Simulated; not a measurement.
# ZrSiO4 (I4_1/a): the gap up the ladder of methods, part 2 of 2

What gap does each level of theory give for ZrSiO4 (I4_1/a), and in what time?

Density functionals, hybrids and G0W0, plane waves, PAW. Known limits of the many-body steps: finite bands, screening cutoff and k mesh; no spin-orbit coupling in G0W0.

So far. Step 5 (PBE0 on the 4×4×4 mesh): Over mesh and listed points the gap is 6.828 eV, from k = Γ to k = (-0.101, 0.101, 0.500). The least direct gap found is 6.936 eV, at k = Γ. On the 4×4×4 mesh alone the same run gives 6.855 eV, so that mesh misses an edge of PBE0: 6.855 − 6.828 = +0.027 eV. PBE0 against HSE06: 6.828 − 6.054 = +0.774 eV, with the same mesh, files and cutoff, and both edges at the same k points.

In doubt: masses and optical values from hybrid runs of this build are listed as unsure (steps 7, 8), which bears on the screening that GW takes from such a start.

### 7. G0W0@HSE06, 4×4×4 mesh, 645 empty bands, screening to 180 eV, PAW set soft_1 files

This step: G0W0 on HSE06, plane waves, PAW; PAW set soft_1.

input.yaml

```yaml
crystal:
  lattice:
    - [-2.367, 2.367, 5.255]
    - [2.367, -2.367, 5.255]
    - [2.367, 2.367, -5.255]
  atoms:
    - { symbol: Zr, position: [0.5, 0.5, 0.0] }
    - { symbol: Zr, position: [0.25, 0.75, 0.5] }
    - { symbol: Si, position: [0.0, 0.0, 0.0] }
    - { symbol: Si, position: [0.75, 0.25, 0.5] }
    - { symbol: O, position: [0.2361083214, 0.3372749284, 0.418082144] }
    - { symbol: O, position: [0.0872749284, 0.1691927844, 0.601166607] }
    - { symbol: O, position: [0.9191927844, 0.8180261774, 0.581917856] }
    - { symbol: O, position: [0.5680261774, 0.4861083214, 0.398833393] }
    - { symbol: O, position: [0.5138916786, 0.9127250716, 0.081917856] }
    - { symbol: O, position: [0.6627250716, 0.0808072156, 0.898833393] }
    - { symbol: O, position: [0.8308072156, 0.4319738226, 0.918082144] }
    - { symbol: O, position: [0.1819738226, 0.7638916786, 0.101166607] }
kpoints:
  mp_grid: { grid: [4, 4, 4] }
hamiltonian:
  xc: hse06
  pseudopotentials: { kind: paw, paw: { folder: soft_1 } }
scf:
  occupations: { method: fixed }
gw:
  n_empty_bands: 645
  ecut_chi: 180.0
  qp_bands: [v4, c4]
  qp_kpoints: band_edges
  screening: { model: contour_deformation }
```

Started as:

```console
> dft run input.yaml --threads 3 --pin off --max-ram 92160MiB --backend cuda --events-out ev --progress --plain --runs-dir out --devices 1 --max-vram 13GiB
```

Numbers of over 12 decimals in the logs are rounded to 6 here.

The program printed:

```text
GPUs: using 1 of 1 available (devices: 1).
[...]
GPU FFT provider: cuFFT
GPU libraries: cuBLAS 13.8.2, cuFFT 12.4.0, cuSOLVER 12.3.4
Crystal: 12 atoms, lattice volume = 117.769 Å³
Basis set: ecut = 420 eV, 2273 PW (Γ)
Bands: 52, of which v1, the nominal top of the filled ones, is band 40 counted from 1 (39 counted from 0)
Symmetry: 8 space group operations
[...]
k-points: 14 of 64
[...]
0    43     16.5871   -12.9582    -5.0173   -18.7689  0.8212    17.3855    17.3805  root
     0    44     16.6712   -12.0265    -4.9602   -17.7245  0.8259    17.4131    17.4090  root
[...]
13    41     15.3044   -10.9741    -5.1400   -16.8031  0.8282    15.9971    15.9934  root
    13    42     15.3044   -10.9741    -5.1400   -16.8031  0.8282    15.9971    15.9934  root
    13    43     16.5336   -12.3351    -5.0678   -18.1704  0.8242    17.3057    17.3011  root
    13    44     16.5336   -12.3351    -5.0678   -18.1704  0.8242    17.3057    17.3011  root
[key lines of the parts left out:]
Free energy (F): -14200.650444 eV
Fermi energy:    8.910585 eV
```

Wall time 3.6 min (1 × NVIDIA H100 80GB HBM3 (shared by 6 runs) with 3 threads of AMD EPYC 7R13 (Zen 3), shared host); peak memory 3.1 GiB.

Numbers from this step:

| Quantity | Value |
| --- | --- |
| bands summed | 685 |
| RPA ε∞ on this mesh (eigenvalues) | 3.515, 3.548, 3.548 |
| plane waves in the screening matrix | 631 |
| G0W0 gap over the corrected points | 6.947 eV |
| k of the valence top | 0, 0, 0 |
| k of the conduction bottom | 0, 0.25, -0.5 |
| starting gap on the mesh | 6.081 eV |
| Z at the valence top | 0.8017 |
| Z at the conduction bottom | 0.8334 |
| least direct G0W0 gap over the corrected points | 7.042 eV |

Over all 14 irreducible mesh points the G0W0 gap is 6.947 eV, from k = Γ to k = (0.000, 0.250, -0.500). The HSE06 gap of this run on the mesh is 6.081 eV. The two states that bound the G0W0 gap lie that far apart at the start, so the correction of the gap is 6.947 − 6.081 = +0.866 eV. G0W0@HSE06 against G0W0@LDA with 685 bands: 6.947 − 6.351 = +0.596 eV, with the same mesh, files and cutoffs, and both edges at the same k points.

### 8. G0W0@PBE0, 4×4×4 mesh, 645 empty bands, screening to 180 eV, PAW set soft_1 files

This step: G0W0 on PBE0, plane waves, PAW; PAW set soft_1.

Edit input.yaml of step 7 so:

```diff
@@ -21,3 +21,3 @@
 hamiltonian:
-  xc: hse06
+  xc: pbe0
   pseudopotentials: { kind: paw, paw: { folder: soft_1 } }
```

The program printed:

```text
GPUs: using 1 of 1 available (devices: 1).
[...]
GPU FFT provider: cuFFT
GPU libraries: cuBLAS 13.8.2, cuFFT 12.4.0, cuSOLVER 12.3.4
Crystal: 12 atoms, lattice volume = 117.769 Å³
Basis set: ecut = 420 eV, 2273 PW (Γ)
Bands: 52, of which v1, the nominal top of the filled ones, is band 40 counted from 1 (39 counted from 0)
Symmetry: 8 space group operations
[...]
k-points: 14 of 64
[...]
0    43     16.9795   -12.9420    -4.8866   -18.3496  0.8306    17.5023    17.5005  root
     0    44     17.0558   -11.9737    -4.8293   -17.2702  0.8353    17.5244    17.5230  root
[...]
13    41     15.6882   -10.9587    -5.0067   -16.3883  0.8374    16.1124    16.1112  root
    13    42     15.6882   -10.9587    -5.0067   -16.3883  0.8374    16.1124    16.1112  root
    13    43     16.9219   -12.3214    -4.9354   -17.7555  0.8335    17.4222    17.4206  root
    13    44     16.9219   -12.3214    -4.9354   -17.7555  0.8335    17.4222    17.4206  root
[key lines of the parts left out:]
Free energy (F): -14201.204108 eV
Fermi energy:    8.516381 eV
```

Run time: 4 min. Hardware: 1 × NVIDIA H100 80GB HBM3 (shared by 6 runs) with 3 threads; peak memory 3.1 GiB; 5.7 min of CPU time.

Numbers from this step:

| Quantity | Value |
| --- | --- |
| bands summed | 685 |
| RPA ε∞ on this mesh (eigenvalues) | 3.361, 3.392, 3.392 |
| plane waves in the screening matrix | 631 |
| G0W0 gap over the corrected points | 7.181 eV |
| k of the valence top | 0, 0, 0 |
| k of the conduction bottom | 0, 0.25, -0.5 |
| starting gap on the mesh | 6.855 eV |
| Z at the valence top | 0.8109 |
| Z at the conduction bottom | 0.8422 |
| least direct G0W0 gap over the corrected points | 7.280 eV |

Over all 14 irreducible mesh points the G0W0 gap is 7.181 eV, from k = Γ to k = (0.000, 0.250, -0.500). The PBE0 gap of this run on the mesh is 6.855 eV. The two states that bound the G0W0 gap lie that far apart at the start, so the correction of the gap is 7.181 − 6.855 = +0.326 eV. G0W0@PBE0 against G0W0@HSE06 with 685 bands: 7.181 − 6.947 = +0.234 eV, with the same mesh, files and cutoffs, and both edges at the same k points.

### 9. Gap and time by level

Each gap is the least one over the points named; times are wall times on shared hosts, not benchmarks. A G0W0 time includes the run's own self-consistent start. Runs with listed points see these and the mesh alone, so an edge that moves elsewhere is missed. Rows marked * are further runs, not shown as steps, whose inputs differ from the G0W0 step on the same start in the columns given; solver thresholds can differ too.

```csv
level,mesh,"files, cutoff","bands summed, screening",points,gap (eV),valence top,conduction bottom,least direct gap (eV),time
LDA,8×8×8,"soft_1 PAW, 420 eV",-,mesh and path,4.203,Γ,"(-0.101, 0.101, 0.500)",4.299,10 s
LDA+SOC,8×8×8,"soft_1 PAW, 420 eV",-,mesh and listed points,4.196,Γ,"(-0.101, 0.101, 0.500)",4.294,14 s
HSE06,4×4×4,"soft_1 PAW, 420 eV",-,mesh and listed points,6.054,Γ,"(-0.101, 0.101, 0.500)",6.160,44 s
PBE0,4×4×4,"soft_1 PAW, 420 eV",-,mesh and listed points,6.828,Γ,"(-0.101, 0.101, 0.500)",6.936,49 s
G0W0@LDA*,4×4×4,"soft_1 PAW, 420 eV","146, 54 eV",all 14 irreducible mesh points,6.399,Γ,"(0.000, 0.250, -0.500)",6.507,31 s
G0W0@LDA*,4×4×4,"soft_1 PAW, 420 eV","340, 108 eV",all 14 irreducible mesh points,6.259,Γ,"(0.000, 0.250, -0.500)",6.357,36 s
G0W0@LDA,4×4×4,"soft_1 PAW, 420 eV","685, 180 eV",all 14 irreducible mesh points,6.351,Γ,"(0.000, 0.250, -0.500)",6.445,68 s
G0W0@HSE06,4×4×4,"soft_1 PAW, 420 eV","685, 180 eV",all 14 irreducible mesh points,6.947,Γ,"(0.000, 0.250, -0.500)",7.042,3.6 min
G0W0@PBE0,4×4×4,"soft_1 PAW, 420 eV","685, 180 eV",all 14 irreducible mesh points,7.181,Γ,"(0.000, 0.250, -0.500)",7.280,4 min
```

### 10. Outcome

| Property | Result |
| --- | --- |
| LDA, over mesh and path | 4.203 eV |
| LDA+SOC, over mesh and listed points | 4.196 eV |
| HSE06, over mesh and listed points | 6.054 eV |
| PBE0, over mesh and listed points | 6.828 eV |
| G0W0@LDA (685 bands, 4×4×4), over all 14 irreducible mesh points | 6.351 eV |
| G0W0@HSE06, over all 14 irreducible mesh points | 6.947 eV |
| G0W0@PBE0, over all 14 irreducible mesh points | 7.181 eV |
| known limits | finite bands, screening cutoff and k mesh; no spin-orbit coupling in G0W0 |

**Reading.** The rows run from 4.196 eV (LDA+SOC) to 7.181 eV (G0W0@PBE0). They differ in mesh, bands and screening cutoff of G0W0 and the points over which the gap was sought as well as in level, so only pairs that share these are like for like. LDA+SOC against LDA: 4.196 − 4.203 = −0.007 eV, with the same mesh, set of files (read in its fully relativistic form for the spin-orbit run) and cutoff, and both edges at the same k points. The spin-orbit run sees mesh and listed points alone, so its gap is an upper bound: the coupling can move an edge off these points, and the change over the zone, its sign included where it is small, is not known. PBE0 against HSE06: 6.828 − 6.054 = +0.774 eV, with the same mesh, files and cutoff, and both edges at the same k points. G0W0@HSE06 against G0W0@LDA with 685 bands: 6.947 − 6.351 = +0.596 eV, with the same mesh, files and cutoffs, and both edges at the same k points. G0W0@PBE0 against G0W0@HSE06 with 685 bands: 7.181 − 6.947 = +0.234 eV, with the same mesh, files and cutoffs, and both edges at the same k points. G0W0@LDA (685 bands, 4×4×4) moves the gap of its own start on the mesh by 6.351 − 4.231 = +2.120 eV, between the same two levels. Over mesh and path, LDA puts the conduction bottom at k = (-0.101, 0.101, 0.500), where no G0W0 correction was computed. The G0W0 gap over the whole zone is therefore not known from this run; at its settings it can only be equal to or under the 6.351 eV found, and no correction is carried over from another point. For the start itself the gap is 4.203 eV over mesh and path and 4.231 eV on the mesh of the G0W0 run, in runs that differ in mesh (8×8×8 and 4×4×4). G0W0@HSE06 moves the gap of its own start on the mesh by 6.947 − 6.081 = +0.866 eV, between the same two levels. Over mesh and listed points, HSE06 puts the conduction bottom at k = (-0.101, 0.101, 0.500), where no G0W0 correction was computed. The G0W0 gap over the whole zone is therefore not known from this run; at its settings it can only be equal to or under the 6.947 eV found, and no correction is carried over from another point. For the start itself the gap is 6.054 eV over mesh and listed points and 6.081 eV on the mesh of the G0W0 run. G0W0@PBE0 moves the gap of its own start on the mesh by 7.181 − 6.855 = +0.326 eV, between the same two levels. Over mesh and listed points, PBE0 puts the conduction bottom at k = (-0.101, 0.101, 0.500), where no G0W0 correction was computed. The G0W0 gap over the whole zone is therefore not known from this run; at its settings it can only be equal to or under the 7.181 eV found, and no correction is carried over from another point. For the start itself the gap is 6.828 eV over mesh and listed points and 6.855 eV on the mesh of the G0W0 run. What spin-orbit coupling does to the G0W0 levels was not computed, so no sum with the G0W0 gap is formed. For G0W0@LDA: from 146 bands and 54 eV to 685 bands and 180 eV the gap moves by 6.351 − 6.399 = −0.048 eV (rung by rung 6.399, 6.259, 6.351 eV); bands and screening cutoff rise together, so their parts are not told apart. The gap turns back along the series (6.399, 6.259, 6.351 eV), so no line is drawn and the limit is not known. The other G0W0 rows are shown at one basis each (685 bands), so their distance from the limit is not known here. The G0W0 runs are scalar-relativistic. No pair of G0W0 runs that differ in the mesh alone is shown (4×4×4 is a supercell whose nearest images lie 19 Å apart), so the error from the mesh is not known here. G0W0@LDA runs of this series with other atomic data on the same mesh, not shown as steps, give 6.444 eV (hard PAW, 930 eV, 997 bands, screening to 234 eV); where bands and cutoffs differ too, the part of the files is not isolated.

[Paths, hosts, dates, memory and timing lines, banners, echoed tables and standing remarks are left out of the program output.]

[Logs are printed without paths, hosts, clocks, repeated set-up lines and the standing remarks that a program may print on its own settings, such as how far it seeks lower states.]

[Runs of the session that timed out or met a known fault of the program may be left out.]

[Cells called generated may have been cut or substituted from an entry of the Crystallography Open Database or the Materials Project.]

[Hosts, paths, dates, database ids (printed as entryN), source tags and the programs' standing remarks are cut or masked in the printed files.]

[Where an RPA ε∞ is given, it is that of the G0W0 mesh and is not shown converged in it. Names of k-points follow the symmetry that the program found, which can be lower than the space group named. Band edges on a path are those of the sampled points; other points can move an edge, and change direct to indirect where valleys lie close.]

[Hybrid gaps are those of their k-mesh and are not shown converged in it.]
